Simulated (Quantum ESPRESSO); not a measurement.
# IrO2: valence-band photoemission, part 11 of 22

Wanted: projected DOS of IrO2, weighted into photoemission and X-ray emission spectra, at several levels of theory.

From the literature, measured:
- Band energy, d-band center of the valence band photoemission spectrum relative to the Fermi level: -2.78 eV (valence band photoemission, background-corrected; rutile Ir oxide reference; Centroid computed from the measured valence band spectrum; occupied states only, includes O 2p contribution, depends on background and integration range). “Sub-10-nm-sized Au@AuxIr1−x metal-core/alloy-shell nanoparticles as highly durable catalysts for acidic water splitting”, 2024, pmc:10914371.
- Spin–orbit splitting, Ir 4f core level splitting (4f5/2 - 4f7/2), approximate: 3 eV (XPS, monochromatic Al K-alpha; sintered polycrystalline pellet, fractured in vacuum; core-level 4f splitting from peak positions, not a valence band splitting). “Anomalies in the electronic structure of a 5d transition metal oxide, IrO2”, 2021, arxiv:2109.12330.

Quantum ESPRESSO 7.5; DFT, PBE, plane waves, ultrasoft GBRV pseudopotentials, scalar-relativistic (the session's first sound run).

So far. Step 8 (With a Hubbard U: self-consistent run): The run ends at a pressure of 6.37 GPa, with forces up to 0.062 eV/Å. Step 11 (With a Hubbard U: bands): Of the bands kept, 4 cross the Fermi level on this path, both spins counted.

## 12. With LDA: self-consistent run

This step: DFT, LDA, plane waves, ultrasoft GBRV pseudopotentials, scalar-relativistic (Quantum ESPRESSO 7.5).

The run is repeated with LDA on the same cell, to see how much the levels hang on the functional.

Input file scf.in:

```
&control
  calculation = 'scf'
  prefix = 'pes'
  outdir = './tmp'
  pseudo_dir = './pp'
  tprnfor = .true.
  tstress = .true.
/
&system
  ibrav = 0
  nat = 6
  ntyp = 3
  ecutwfc = 40.0
  ecutrho = 200.0
  occupations = 'smearing'
  nbnd = 44
  smearing = 'fd'
  degauss = 0.00147
  nspin = 2
  starting_magnetization(1) = 0.04
  starting_magnetization(2) = -0.04
/
&electrons
  conv_thr = 3.6e-08
  mixing_beta = 0.3
  electron_maxstep = 120
/
ATOMIC_SPECIES
Ir 192.2170 ir_lda_v1.2.uspp.F.UPF
Ir1 192.2170 ir_lda_v1.2.uspp.F.UPF
O 15.9990 o_lda_v1.2.uspp.F.UPF
CELL_PARAMETERS angstrom
 4.505100000 0.000000000 0.000000000
 0.000000000 4.505100000 0.000000000
 0.000000000 0.000000000 3.158600000
ATOMIC_POSITIONS crystal
Ir 0.500000000 0.500000000 0.500000000
Ir1 0.000000000 0.000000000 0.000000000
O 0.807700000 0.192300000 0.500000000
O 0.692300000 0.692300000 0.000000000
O 0.192300000 0.807700000 0.500000000
O 0.307700000 0.307700000 0.000000000
K_POINTS automatic
6 6 8 0 0 0
```

Started as:

```console
> OMP_NUM_THREADS=1 mpirun -n 4 pw.x -nk 4 -in scf.in > scf.out
```

The log of the run:

```text
[banner, memory and clock lines left out]
Program PWSCF v.7.5 starts

          URL

     Message from routine setup:
     using ibrav=0 with symmetry is DISCOURAGED, use correct ibrav instead

     G-vector sticks info

     bravais-lattice index     =            0
     lattice parameter (alat)  =       8.5134  a.u.
     unit-cell volume          =     432.6135 (a.u.)^3
     number of atoms/cell      =            6
     number of atomic types    =            3
     number of electrons       =        54.00
     number of Kohn-Sham states=           44
     kinetic-energy cutoff     =      40.0000  Ry
     charge density cutoff     =     200.0000  Ry
     scf convergence threshold =      3.6E-08
     mixing beta               =       0.3000
     number of iterations used =            8  plain     mixing
     Exchange-correlation= SLA  PZ   NOGX NOGC
                           (   1   1   0   0   0   0   0)

     celldm(1)=   8.513405  celldm(2)=   0.000000  celldm(3)=   0.000000
     celldm(4)=   0.000000  celldm(5)=   0.000000  celldm(6)=   0.000000

     crystal axes: (cart. coord. in units of alat)
               a(1) = (   1.000000   0.000000   0.000000 )
               a(2) = (   0.000000   1.000000   0.000000 )
               a(3) = (   0.000000   0.000000   0.701117 )

     reciprocal axes: (cart. coord. in units 2 pi/alat)
               b(1) = (  1.000000  0.000000  0.000000 )
               b(2) = (  0.000000  1.000000  0.000000 )
               b(3) = (  0.000000  0.000000  1.426296 )

     PseudoPot. # 1 for Ir read from file:
     ./pp/ir_lda_v1.2.uspp.F.UPF
     Pseudo is Ultrasoft + core correction, Zval = 15.0
     Generated by new atomic code, or converted to UPF format
     Using radial grid of  983 points,  7 beta functions with:
                l(1) =   0
                l(2) =   0
                l(3) =   1
                l(4) =   1
                l(5) =   1
                l(6) =   2
                l(7) =   2
     Q(r) pseudized with  8 coefficients,  rinner =    1.400   1.400   1.400
                                                       1.400   1.400

     PseudoPot. # 2 for Ir read from file:
     ./pp/ir_lda_v1.2.uspp.F.UPF
     Pseudo is Ultrasoft + core correction, Zval = 15.0
     Generated by new atomic code, or converted to UPF format
     Using radial grid of  983 points,  7 beta functions with:
                l(1) =   0
                l(2) =   0
                l(3) =   1
                l(4) =   1
                l(5) =   1
                l(6) =   2
                l(7) =   2
     Q(r) pseudized with  8 coefficients,  rinner =    1.400   1.400   1.400
                                                       1.400   1.400

     PseudoPot. # 3 for O  read from file:
     ./pp/o_lda_v1.2.uspp.F.UPF
     Pseudo is Ultrasoft + core correction, Zval =  6.0
     Generated by new atomic code, or converted to UPF format
     Using radial grid of  737 points,  5 beta functions with:
                l(1) =   0
                l(2) =   0
                l(3) =   1
                l(4) =   1
                l(5) =   2
     Q(r) pseudized with  8 coefficients,  rinner =    0.900   0.900   0.900
                                                       0.900   0.900

     atomic species   valence    mass     pseudopotential
     Ir               15.00   192.21700     Ir( 1.00)
     Ir1              15.00   192.21700     Ir( 1.00)
     O                 6.00    15.99900     O ( 1.00)

     Starting magnetic structure
     atomic species   magnetization
     Ir              0.040
     Ir1            -0.040
     O               0.000

      8 Sym. Ops., with inversion, found

   Cartesian axes

     site n.     atom                  positions (alat units)
         1        Ir     tau(   1) = (   0.5000000   0.5000000   0.3505583  )
         2        Ir1    tau(   2) = (   0.0000000   0.0000000   0.0000000  )
         3        O      tau(   3) = (   0.8077000   0.1923000   0.3505583  )
         4        O      tau(   4) = (   0.6923000   0.6923000   0.0000000  )
         5        O      tau(   5) = (   0.1923000   0.8077000   0.3505583  )
         6        O      tau(   6) = (   0.3077000   0.3077000   0.0000000  )

     number of k points=    65  Fermi-Dirac smearing, width (Ry)=  0.0015
                       cart. coord. in units 2pi/alat
        k(    1) = (   0.0000000   0.0000000   0.0000000), wk =   0.0034722
        k(    2) = (   0.0000000   0.0000000   0.1782871), wk =   0.0069444
        k(    3) = (   0.0000000   0.0000000   0.3565741), wk =   0.0069444
        k(    4) = (   0.0000000   0.0000000   0.5348612), wk =   0.0069444
        k(    5) = (   0.0000000   0.0000000  -0.7131482), wk =   0.0034722
        k(    6) = (   0.0000000   0.1666667   0.0000000), wk =   0.0138889
        k(    7) = (   0.0000000   0.1666667   0.1782871), wk =   0.0277778
        k(    8) = (   0.0000000   0.1666667   0.3565741), wk =   0.0277778
        k(    9) = (   0.0000000   0.1666667   0.5348612), wk =   0.0277778
        k(   10) = (   0.0000000   0.1666667  -0.7131482), wk =   0.0138889
        k(   11) = (   0.0000000   0.3333333   0.0000000), wk =   0.0138889
        k(   12) = (   0.0000000   0.3333333   0.1782871), wk =   0.0277778
        k(   13) = (   0.0000000   0.3333333   0.3565741), wk =   0.0277778
        k(   14) = (   0.0000000   0.3333333   0.5348612), wk =   0.0277778
        k(   15) = (   0.0000000   0.3333333  -0.7131482), wk =   0.0138889
        k(   16) = (   0.0000000  -0.5000000   0.0000000), wk =   0.0069444
[...]
k(   58) = (  -0.1666667   0.3333333  -0.3565741), wk =   0.0277778
        k(   59) = (  -0.1666667   0.3333333  -0.5348612), wk =   0.0277778
        k(   60) = (  -0.1666667   0.3333333   0.7131482), wk =   0.0138889
        k(   61) = (  -0.3333333   0.3333333   0.0000000), wk =   0.0069444
        k(   62) = (  -0.3333333   0.3333333  -0.1782871), wk =   0.0138889
        k(   63) = (  -0.3333333   0.3333333  -0.3565741), wk =   0.0138889
        k(   64) = (  -0.3333333   0.3333333  -0.5348612), wk =   0.0138889
        k(   65) = (  -0.3333333   0.3333333   0.7131482), wk =   0.0069444

     Dense  grid:    20683 G-vectors     FFT dimensions: (  40,  40,  27)

     Smooth grid:    14741 G-vectors     FFT dimensions: (  36,  36,  25)

     Check: negative core charge=   -0.000002
     Generating pointlists ...
     new r_m :   0.1795 (alat units)  1.5282 (a.u.) for type    1
     new r_m :   0.1795 (alat units)  1.5282 (a.u.) for type    2
     new r_m :   0.1795 (alat units)  1.5282 (a.u.) for type    3

     Initial potential from superposition of free atoms

     starting charge      52.9999, renormalised to      54.0000

     negative rho (up, down):  3.519E-01 3.514E-01
     Starting wfcs are   40 randomized atomic wfcs +    4 random wfcs

     per-process dynamical memory:    72.1 Mb

     Self-consistent Calculation

     iteration #  1     ecut=    40.00 Ry     beta= 0.30
     Davidson diagonalization with overlap
     ethr =  1.00E-02,  avg # of iterations =  5.1

     negative rho (up, down):  3.231E-01 3.225E-01

     total energy              =    -492.00417060 Ry
     estimated scf accuracy    <       4.03864030 Ry

     total magnetization       =     0.00 Bohr mag/cell
     absolute magnetization    =     0.52 Bohr mag/cell

     iteration #  2     ecut=    40.00 Ry     beta= 0.30
     Davidson diagonalization with overlap
     ethr =  7.48E-03,  avg # of iterations =  1.9

     negative rho (up, down):  3.166E-01 3.160E-01

     total energy              =    -492.71725562 Ry
     estimated scf accuracy    <       0.15861364 Ry

     total magnetization       =     0.00 Bohr mag/cell
     absolute magnetization    =     0.31 Bohr mag/cell

     iteration #  3     ecut=    40.00 Ry     beta= 0.30
     Davidson diagonalization with overlap
     ethr =  2.94E-04,  avg # of iterations =  2.3

     negative rho (up, down):  3.068E-01 3.064E-01

     total energy              =    -492.71621248 Ry
     estimated scf accuracy    <       0.04035089 Ry

     total magnetization       =     0.00 Bohr mag/cell
     absolute magnetization    =     0.28 Bohr mag/cell

     iteration #  4     ecut=    40.00 Ry     beta= 0.30
     Davidson diagonalization with overlap
     ethr =  7.47E-05,  avg # of iterations =  6.4

     negative rho (up, down):  3.038E-01 3.035E-01

     total energy              =    -492.71990002 Ry
     estimated scf accuracy    <       0.00440920 Ry

     total magnetization       =    -0.00 Bohr mag/cell
     absolute magnetization    =     0.19 Bohr mag/cell

     iteration #  5     ecut=    40.00 Ry     beta= 0.30
     Davidson diagonalization with overlap
     ethr =  8.17E-06,  avg # of iterations =  4.6

     negative rho (up, down):  3.030E-01 3.027E-01

     total energy              =    -492.72019186 Ry
     estimated scf accuracy    <       0.00115616 Ry

     total magnetization       =     0.00 Bohr mag/cell
     absolute magnetization    =     0.10 Bohr mag/cell

     iteration #  6     ecut=    40.00 Ry     beta= 0.30
     Davidson diagonalization with overlap
     ethr =  2.14E-06,  avg # of iterations =  2.3

     negative rho (up, down):  3.033E-01 3.032E-01

     total energy              =    -492.72050329 Ry
     estimated scf accuracy    <       0.00023583 Ry

     total magnetization       =    -0.00 Bohr mag/cell
     absolute magnetization    =     0.07 Bohr mag/cell

     iteration #  7     ecut=    40.00 Ry     beta= 0.30
     Davidson diagonalization with overlap
     ethr =  4.37E-07,  avg # of iterations =  1.3

     negative rho (up, down):  3.035E-01 3.035E-01

     total energy              =    -492.72055594 Ry
     estimated scf accuracy    <       0.00008553 Ry

     total magnetization       =     0.00 Bohr mag/cell
     absolute magnetization    =     0.05 Bohr mag/cell

     iteration #  8     ecut=    40.00 Ry     beta= 0.30
     Davidson diagonalization with overlap
     ethr =  1.58E-07,  avg # of iterations =  1.4

     negative rho (up, down):  3.033E-01 3.032E-01

     total energy              =    -492.72055408 Ry
     estimated scf accuracy    <       0.00005461 Ry

     total magnetization       =    -0.00 Bohr mag/cell
     absolute magnetization    =     0.03 Bohr mag/cell

     iteration #  9     ecut=    40.00 Ry     beta= 0.30
     Davidson diagonalization with overlap
     ethr =  1.01E-07,  avg # of iterations =  2.0

     negative rho (up, down):  3.033E-01 3.033E-01

     total energy              =    -492.72057049 Ry
     estimated scf accuracy    <       0.00001740 Ry

     total magnetization       =     0.00 Bohr mag/cell
     absolute magnetization    =     0.02 Bohr mag/cell

     iteration # 10     ecut=    40.00 Ry     beta= 0.30
     Davidson diagonalization with overlap
     ethr =  3.22E-08,  avg # of iterations =  1.9

     negative rho (up, down):  3.033E-01 3.033E-01

     total energy              =    -492.72057548 Ry
     estimated scf accuracy    <       0.00000032 Ry

     total magnetization       =     0.00 Bohr mag/cell
     absolute magnetization    =     0.00 Bohr mag/cell

     iteration # 11     ecut=    40.00 Ry     beta= 0.30
     Davidson diagonalization with overlap
     ethr =  5.94E-10,  avg # of iterations =  2.0

     negative rho (up, down):  3.033E-01 3.033E-01

     Magnetic moment per site  (integrated on atomic sphere of radius R)
     atom   1 (R=0.180)  charge=  9.5519  magn=  0.0001
     atom   2 (R=0.180)  charge=  9.5512  magn= -0.0001
     atom   3 (R=0.180)  charge=  5.4053  magn= -0.0001
     atom   4 (R=0.180)  charge=  5.4040  magn=  0.0001
     atom   5 (R=0.180)  charge=  5.4053  magn= -0.0001
     atom   6 (R=0.180)  charge=  5.4040  magn=  0.0001

     End of self-consistent calculation

     Number of k-points >= 100: set verbosity='high' to print the bands.

     the Fermi energy is    13.6530 ev

!    total energy              =    -492.72057569 Ry
     estimated scf accuracy    <       0.00000003 Ry
     smearing contrib. (-TS)   =      -0.00030059 Ry
     internal energy E=F+TS    =    -492.72027510 Ry

     The total energy is F=E-TS. E is the sum of the following terms:
     one-electron contribution =     -99.24880808 Ry
     hartree contribution      =      86.60886041 Ry
     xc contribution           =    -128.93623720 Ry
     ewald contribution        =    -351.14409023 Ry

     total magnetization       =     0.00 Bohr mag/cell
     absolute magnetization    =     0.00 Bohr mag/cell

     convergence has been achieved in  11 iterations

     negative rho (up, down):  3.033E-01 3.033E-01

     Forces acting on atoms (cartesian axes, Ry/au):

     atom    1 type  1   force =     0.00000000    0.00000000    0.00000000
     atom    2 type  2   force =     0.00000000    0.00000000    0.00000000
     atom    3 type  3   force =     0.00487214   -0.00487214    0.00000000
     atom    4 type  3   force =    -0.00486561   -0.00486561    0.00000000
     atom    5 type  3   force =    -0.00487214    0.00487214    0.00000000
     atom    6 type  3   force =     0.00486561    0.00486561    0.00000000

     Total force =     0.013771     Total SCF correction =     0.000070

     Computing stress (Cartesian axis) and pressure

     negative rho (up, down):  3.033E-01 3.033E-01
          total   stress  (Ry/bohr**3)                   (kbar)     P=     -103.37
  -0.00067115   0.00000012   0.00000000          -98.73        0.02        0.00
   0.00000012  -0.00067115   0.00000000            0.02      -98.73        0.00
   0.00000000   0.00000000  -0.00076585            0.00        0.00     -112.66

     XML data file, charge density, pseudopotentials, collected wavefunctions

                                        0.00s GPU  (    1399 calls)
```

Run time: 45 s. Hardware: 4 MPI ranks of Arm Neoverse V2, shared host.

Numbers from this step:

```
free energy  : -6703.8049 eV
Fermi energy : 13.65 eV
pressure     : -10.34 GPa
```

The run ends at a pressure of -10.34 GPa, with forces up to 0.18 eV/Å.

(Part 11 of 22 ends here.)

[Logs are printed without paths, hosts, clocks, repeated set-up lines and the standing remarks that a program may print on its own settings, such as how far it seeks lower states.]

[Hosts, paths, dates, database ids (printed as entryN), source tags and the programs' standing remarks are cut or masked in the printed files.]

[Maps of the electrostatic potential energy from the unnamed code leave out the sawtooth potential of an applied field or a dipole correction, so their vacuum need not be flat; work functions include it.]

[Peak lists hold at most the 14 tallest peaks of each spectrum; further lines can be left out.]
